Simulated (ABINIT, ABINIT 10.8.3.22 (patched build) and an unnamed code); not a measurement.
**Do two plane-wave codes agree on LiBr (Fm-3m)?**

At matched settings, how closely do two programs agree for LiBr (Fm-3m)?

Program: ABINIT 10.8.3.22 (patched build) and the unnamed code. Level of theory: PBE and many-body steps on it, plane waves. Results are calculated unless marked as measured.

## (1) Starting point

The structure is cubic, space group Fm-3m (No. 225). The conventional cell has a = 5.501 Å, b = 5.501 Å, c = 5.501 Å, α = 90.00°, β = 90.00°, γ = 90.00°. Li has 6 Br at 2.75 Å nearest. Br has 6 Li at 2.75 Å nearest. Farther neighbours and most contacts between anions are not listed.

The cell and positions come from the Crystallography Open Database and are kept as given unless a step says otherwise.

## (2) Empty states on the mesh, 4×4×4 mesh, 141 bands

This step: ABINIT 10.8.3.22 (patched build); DFT, PBE, plane waves, norm-conserving pseudopotentials.

The sums over transitions need many empty states on a uniform mesh; this step solves for them.

Contents of run.abi:

```
acell 3*1.0 Angstrom
rprim 
  0.000000000000 2.750650000000 2.750650000000
  2.750650000000 0.000000000000 2.750650000000
  2.750650000000 2.750650000000 0.000000000000
ntypat 2
znucl 3 35
natom 2
typat 1 2
xred 
  0.000000000000 0.000000000000 0.000000000000
  0.500000000000 0.500000000000 0.500000000000
pp_dirpath "pseudos"
pseudos "Li.upf, Br.upf"
ecut 33
ngkpt 4 4 4
nshiftk 1
shiftk 0 0 0
kptopt 1
chksymbreak 0
iscf -2
irdden 1
istwfk *1
nband 141
nbdbuf 12
tolwfr 1e-09
nstep 60
prtvol 0
indata_prefix "in"
outdata_prefix "out"
tmpdata_prefix "tmp"
```

Command:

```bash
$ abinit run.abi > log
```

Numbers of over 12 decimals in the logs are rounded to 6 here.

Log:

```text
.Version 10.8.3.22 of ABINIT. v10.8.2 released Aug 2026.

 Symmetries : space group Fm -3 m (#225); Bravais cF (face-center cubic)
[... echo of the input left out ...]
== DATASET  1 ==================================================================
-   mpi_nproc: 1, omp_nthreads: -1 (-1 if OMP is not activated)

--- !DatasetInfo
iteration_state: {dtset: 1, }
dimensions: {natom: 2, nkpt: 8, mband: 141, nsppol: 1, nspinor: 1, nspden: 1, mpw: 2637, }
cutoff_energies: {ecut:  33.0, pawecutdg:  -1.0, }
[...]
4.02795    4.15961    4.15961    4.15961    4.17309    4.17309    4.17309    4.17713
   4.17713    4.17713    4.18165    4.18165    4.18749    4.18749    4.19588    4.19588
   4.19588    4.32780    4.32780    4.40551    4.40551
 prteigrs : prtvol=0 or 1, do not print more k-points.

== END DATASET(S) ==============================================================
================================================================================

 -outvars: echo values of variables after computation  --------
            nband         141
             nkpt           8
          spgroup         225
 [... the other variables as echoed above ...]

 Calculation completed.
```

Wall time 2.2 min (1 MPI rank of Arm Neoverse V1, shared host); peak memory 0.1 GiB.

Numbers from this step:

| Quantity | Value |
| --- | --- |
| gap | 4.938 eV |
| k of the valence top | 0, 0, 0 |
| k of the conduction bottom | 0, 0, 0 |
| least direct gap | 4.938 eV |
| k points computed | 8 |
| lowest point of the top converged band, above the valence top | 112.4290 eV |

On this mesh the gap is 4.938 eV.

The density comes from a self-consistent run that is not shown.

## (3) Screening, 4×4×4 mesh, 55 bands, screening to 141.5 eV

The RPA dielectric matrix is built and inverted for each q.

This step: RPA screening on PBE, plane waves, norm-conserving pseudopotentials.

run.abi, as its differences from that of step 2:

```diff
@@ -20,10 +20,11 @@
 chksymbreak 0
-iscf -2
-irdden 1
 istwfk *1
-nband 141
-nbdbuf 12
-tolwfr 1e-09
-nstep 60
-prtvol 0
+occopt 1
+irdwfk 1
+optdriver 3
+nband 55
+ecuteps 5.2
+inclvkb 2
+awtr 1
+symchi 1
 indata_prefix "in"
```

Command:

```bash
$ abinit run.abi > log
```

Log:

```text
.Version 10.8.3.22 of ABINIT. v10.8.2 released Aug 2026.

 Symmetries : space group Fm -3 m (#225); Bravais cF (face-center cubic)
[... echo of the input left out ...]
== DATASET  1 ==================================================================
-   mpi_nproc: 1, omp_nthreads: -1 (-1 if OMP is not activated)

--- !DatasetInfo
iteration_state: {dtset: 1, }
dimensions: {natom: 2, nkpt: 8, mband: 55, nsppol: 1, nspinor: 1, nspden: 1, mpw: 2637, }
cutoff_energies: {ecut:  33.0, pawecutdg:  -1.0, }
electrons: {nelect:   1.00000000E+01, charge:   0.00000000E+00, occopt:   1.00000000E+00, tsmear:   1.00000000E-02, }

 SCREENING: Calculation of the susceptibility and dielectric matrices

 Based on a program developped by R.W. Godby, V. Olevano, G. Onida, and L. Reining.
 Incorporated in ABINIT by V. Olevano, G.-M. Rignanese, and M. Torrent.
.Using double precision arithmetic ; gwpc =  8

[... cell and pseudopotentials left out ...]
--------------------------------------------------------------------------------

 ==== K-mesh for the wavefunctions ====
 Number of points in the irreducible wedge :     8
[... list of points left out ...]
 Together with 48 symmetry operations and time-reversal symmetry
 yields    64 points in the full Brillouin Zone.

 ==== Q-mesh for the screening function ====
 Number of points in the irreducible wedge :     8
[... list of points left out ...]
 Together with 48 symmetry operations and time-reversal symmetry
 yields    64 points in the full Brillouin Zone.

 setmesh: FFT mesh size selected  =    27x   27x   27
          total number of points  =        19683

 vcoul_init : cutoff-mode = AUXILIARY_FUNCTION
 q-points for optical limit:   1
     1)      0.000010    0.000020    0.000030

- screening: taking advantage of time-reversal symmetry
- Maximum band index for partially occupied states nbvw = 5
- Remaining bands to be divided among processors   nbcw = 50
- Number of bands treated by each node ~50

 Number of electrons calculated from density =   10.0000; Expected =   10.0000
 average of density, n =  0.035601
 r_s =    1.8857
 omega_plasma =   18.2008 [eV]

 calculating chi0 at frequencies [eV] :
  1    0.000000E+00    0.000000E+00
  2    0.000000E+00    1.820075E+01

--------------------------------------------------------------------------------
  q-point number  1        q = ( 0.000000, 0.000000, 0.000000) [r.l.u.]
--------------------------------------------------------------------------------
[... chi0 elements left out ...]
 For q-point:  0.000010 0.000020 0.000030
  dielectric constant =   3.3201
  dielectric constant without local fields =   3.9314

  Average fulfillment of the sum rule on Im[epsilon] for q-point    1 :     74.72  [%]
[... wings left out ...]
  q-point number  2        q = ( 0.250000, 0.000000, 0.000000) [r.l.u.]
--------------------------------------------------------------------------------
[... chi0 elements left out ...]
  Average fulfillment of the sum rule on Im[epsilon] for q-point    2 :     87.58  [%]

 [... 6 further q-points ...]
```

Wall time 23 s (1 MPI rank); peak memory 0.22 GiB.

Numbers from this step:

```yaml
eps_infinity_with_local_fields_on_this_mesh_along_the_program_s_q_direction: 3.320
the_same_without_local_fields: 3.931
plasma_frequency: 18.20 eV
plane_waves_in_the_screening_matrix: 169
```

Local fields lower ε∞ by 16 %. On a Γ-centred mesh this coarse the value itself is usually too large, while a short band sum pulls it down.

## (4) ABINIT, norm-conserving, Godby-Needs plasmon pole

The self-energy is evaluated for the states that the input lists, and the levels follow from it, in one-shot runs by the linearised quasiparticle equation.

This step: G0W0 on PBE, plane waves, norm-conserving pseudopotentials.

run.abi, as its differences from that of step 3:

```diff
@@ -23,8 +23,15 @@
 irdwfk 1
-optdriver 3
+optdriver 4
 nband 55
+gwcalctyp 0
+ecutsigx 33
+symsigma 1
+nkptgw 1
+kptgw 
+  0.0000000000 0.0000000000 0.0000000000
+bdgw 
+  3 9
 ecuteps 5.2
-inclvkb 2
-awtr 1
-symchi 1
+irdscr 1
+ppmodel 1
 indata_prefix "in"
```

Command:

```bash
$ abinit run.abi > log
```

Log:

```text
.Version 10.8.3.22 of ABINIT. v10.8.2 released Aug 2026.

 Symmetries : space group Fm -3 m (#225); Bravais cF (face-center cubic)
[... echo of the input left out ...]
== DATASET  1 ==================================================================
-   mpi_nproc: 1, omp_nthreads: -1 (-1 if OMP is not activated)

--- !DatasetInfo
iteration_state: {dtset: 1, }
dimensions: {natom: 2, nkpt: 8, mband: 55, nsppol: 1, nspinor: 1, nspden: 1, mpw: 2637, }
cutoff_energies: {ecut:  33.0, pawecutdg:  -1.0, }
electrons: {nelect:   1.00000000E+01, charge:   0.00000000E+00, occopt:   1.00000000E+00, tsmear:   1.00000000E-02, }

 SIGMA: Calculation of the GW corrections

 Based on a program developped by R.W. Godby, V. Olevano, G. Onida, and L. Reining.
 Incorporated in ABINIT by V. Olevano, G.-M. Rignanese, and M. Torrent.
.Using double precision arithmetic ; gwpc =  8

[... cell and pseudopotentials left out ...]
--------------------------------------------------------------------------------

 ==== K-mesh for the wavefunctions ====
 Number of points in the irreducible wedge :     8
[... list of points left out ...]
 Together with 48 symmetry operations and time-reversal symmetry
 yields    64 points in the full Brillouin Zone.

 ==== Q-mesh for screening function ====
 Number of points in the irreducible wedge :     8
[... list of points left out ...]
 Together with 48 symmetry operations and time-reversal symmetry
 yields    64 points in the full Brillouin Zone.

 vcoul_init : cutoff-mode = AUXILIARY_FUNCTION
 q-points for optical limit:   1
     1)      0.000010    0.000020    0.000030
 setmesh: FFT mesh size selected  =    40x   40x   40
          total number of points  =        64000

 Number of electrons calculated from density =   10.0000; Expected =   10.0000
 average of density, n =  0.035601
 r_s =    1.8857
 omega_plasma =   18.2008 [eV]

 === KS Band Gaps ===
  >>>> For spin  1
   Minimum direct gap =   4.9381 [eV], located at k-point      :   0.0000  0.0000  0.0000
   Fundamental gap    =   4.9381 [eV], Top of valence bands at :   0.0000  0.0000  0.0000
                                       Bottom of conduction at :   0.0000  0.0000  0.0000
 SIGMA fundamental parameters:
 PLASMON POLE MODEL  1
 number of plane-waves for SigmaX                 2637
 number of plane-waves for SigmaC and W            169
 number of plane-waves for wavefunctions          2637
 number of bands                                    55
 number of independent spin polarizations            1
 number of spinorial components                      1
 number of k-points in IBZ                           8
 number of q-points in IBZ                           8
 number of symmetry operations                      48
 number of k-points in BZ                           64
 number of q-points in BZ                           64
 number of frequencies for dSigma/dE                 9
 frequency step for dSigma/dE [eV]                0.25
 number of omega for Sigma on real axis              0
 max omega for Sigma on real axis  [eV]           0.00
 zcut for avoiding poles [eV]                     0.10

 EPSILON^-1 parameters (SCR file):
 dimension of the eps^-1 matrix on file            169
 dimension of the eps^-1 matrix used               169
 number of plane-waves for wavefunctions          2637
 number of bands                                    55
 number of q-points in IBZ                           8
 number of frequencies                               2
 number of real frequencies                          1
 number of imag frequencies                          1

 matrix elements of self-energy operator (all in [eV])

 Perturbative Calculation

--- !SelfEnergy_ee
iteration_state: {dtset: 1, }
kpoint     : [   0.000,    0.000,    0.000, ]
spin       : 1
KS_gap     :    4.938
QP_gap     :    6.946
Delta_QP_KS:    2.008
data: !SigmaeeData |
     Band     E0 <VxcDFT>   SigX SigC(E0)      Z dSigC/dE  Sig(E)    E-E0       E
        3   0.621 -13.199 -16.749   2.044   0.808  -0.237 -14.416  -1.217  -0.596
        4   0.621 -13.199 -16.749   2.044   0.808  -0.237 -14.416  -1.217  -0.596
        5   0.621 -13.199 -16.749   2.044   0.808  -0.237 -14.416  -1.217  -0.596
        6   5.559  -8.498  -4.276  -3.281   0.841  -0.189  -7.707   0.791   6.350
        7  11.140  -8.410  -3.721  -3.527   0.835  -0.198  -7.440   0.971  12.111
        8  11.140  -8.410  -3.721  -3.527   0.835  -0.198  -7.440   0.971  12.111
        9  11.140  -8.410  -3.721  -3.527   0.835  -0.198  -7.440   0.971  12.111

== END DATASET(S) ==============================================================
================================================================================

 -outvars: echo values of variables after computation  --------
           etotal      0.0000000000E+00
            nband          55
             nkpt           8
          spgroup         225
 [... the other variables as echoed above ...]

 Calculation completed.
```

Elapsed: 7.4 s, on 1 MPI rank; peak memory 0.23 GiB.

This step gave:

```
G0W0 gap on the points computed              : 6.946 eV
starting gap on the mesh                     : 4.938 eV
k of the valence top                         : 0, 0, 0
k of the conduction bottom                   : 0, 0, 0
Z at the valence top                         : 0.808
Z at the conduction bottom                   : 0.841
least direct G0W0 gap on the computed points : 6.946 eV
```

The gap on the mesh goes from 4.94 eV to 6.95 eV, a correction of +2.01 eV.

## (5) Screening, 4×4×4 mesh, 55 bands, screening to 141.5 eV

This step: RPA screening on PBE, plane waves, norm-conserving pseudopotentials.

run.abi, as its differences from that of step 4:

```diff
@@ -23,15 +23,14 @@
 irdwfk 1
-optdriver 4
+optdriver 3
 nband 55
-gwcalctyp 0
-ecutsigx 33
-symsigma 1
-nkptgw 1
-kptgw 
-  0.0000000000 0.0000000000 0.0000000000
-bdgw 
-  3 9
 ecuteps 5.2
-irdscr 1
-ppmodel 1
+inclvkb 2
+awtr 1
+symchi 1
+gwcalctyp 2
+nfreqre 16
+freqremax 40 eV
+nfreqim 8
+spmeth 1
+nomegasf 120
 indata_prefix "in"
```

Command:

```bash
$ abinit run.abi > log
```

Log:

```text
.Version 10.8.3.22 of ABINIT. v10.8.2 released Aug 2026.

 Symmetries : space group Fm -3 m (#225); Bravais cF (face-center cubic)
[... echo of the input left out ...]
== DATASET  1 ==================================================================
-   mpi_nproc: 1, omp_nthreads: -1 (-1 if OMP is not activated)

--- !DatasetInfo
iteration_state: {dtset: 1, }
dimensions: {natom: 2, nkpt: 8, mband: 55, nsppol: 1, nspinor: 1, nspden: 1, mpw: 2637, }
cutoff_energies: {ecut:  33.0, pawecutdg:  -1.0, }
electrons: {nelect:   1.00000000E+01, charge:   0.00000000E+00, occopt:   1.00000000E+00, tsmear:   1.00000000E-02, }

 SCREENING: Calculation of the susceptibility and dielectric matrices

 Based on a program developped by R.W. Godby, V. Olevano, G. Onida, and L. Reining.
 Incorporated in ABINIT by V. Olevano, G.-M. Rignanese, and M. Torrent.
.Using double precision arithmetic ; gwpc =  8

[... cell and pseudopotentials left out ...]
--------------------------------------------------------------------------------

 ==== K-mesh for the wavefunctions ====
 Number of points in the irreducible wedge :     8
[... list of points left out ...]
 Together with 48 symmetry operations and time-reversal symmetry
 yields    64 points in the full Brillouin Zone.

 ==== Q-mesh for the screening function ====
 Number of points in the irreducible wedge :     8
[... list of points left out ...]
 Together with 48 symmetry operations and time-reversal symmetry
 yields    64 points in the full Brillouin Zone.

 setmesh: FFT mesh size selected  =    27x   27x   27
          total number of points  =        19683

 vcoul_init : cutoff-mode = AUXILIARY_FUNCTION
 q-points for optical limit:   1
     1)      0.000010    0.000020    0.000030

- screening: taking advantage of time-reversal symmetry
- Maximum band index for partially occupied states nbvw = 5
- Remaining bands to be divided among processors   nbcw = 50
- Number of bands treated by each node ~50

 Number of electrons calculated from density =   10.0000; Expected =   10.0000
 average of density, n =  0.035601
 r_s =    1.8857
 omega_plasma =   18.2008 [eV]

 calculating chi0 at frequencies [eV] :
  1    0.000000E+00    0.000000E+00
  2    2.666667E+00    0.000000E+00
  3    5.333333E+00    0.000000E+00
[...]
23    0.000000E+00    4.635414E+01
 24    0.000000E+00    6.526714E+01

--------------------------------------------------------------------------------
  q-point number  1        q = ( 0.000000, 0.000000, 0.000000) [r.l.u.]
--------------------------------------------------------------------------------
[... chi0 elements left out ...]
  [... further frequencies ...]

 No. of calculated frequencies >  15, stop printing
 For q-point:  0.000010 0.000020 0.000030
  dielectric constant =   3.3288
  dielectric constant without local fields =   3.9431

  Average fulfillment of the sum rule on Im[epsilon] for q-point    1 :     74.73  [%]
[... wings left out ...]
  q-point number  2        q = ( 0.250000, 0.000000, 0.000000) [r.l.u.]
--------------------------------------------------------------------------------
[... chi0 elements left out ...]
  [... further frequencies ...]

 No. of calculated frequencies >  15, stop printing
  Average fulfillment of the sum rule on Im[epsilon] for q-point    2 :     87.58  [%]

 [... 6 further q-points ...]
```

The job ended after 38 s (1 MPI rank; peak memory 0.28 GiB).

This step gave:

- ε∞ with local fields, on this mesh, along the program's q direction: 3.329
- the same without local fields: 3.943
- plasma frequency: 18.20 eV
- plane waves in the screening matrix: 169

(Continued in part 2 of 2.)

[Paths, hosts, dates, memory and timing lines, banners, echoed tables and standing remarks are left out of the program output.]

[Logs are printed without paths, hosts, clocks, repeated set-up lines and the standing remarks that a program may print on its own settings, such as how far it seeks lower states.]

[Runs of the session that timed out or met a known fault of the program may be left out.]

[Hosts, paths, dates, database ids (printed as entryN), source tags and the programs' standing remarks are cut or masked in the printed files.]

[G0W0 gaps are taken among the corrected bands and points alone; a level outside them can change the order at an edge.]

[Where the unnamed code stands beside ABINIT at settings called matched, ABINIT's density can come from a denser mesh and the files from another edition; pairs whose starting gaps differed by over 0.03 eV were left out, so agreement reads better than it is.]
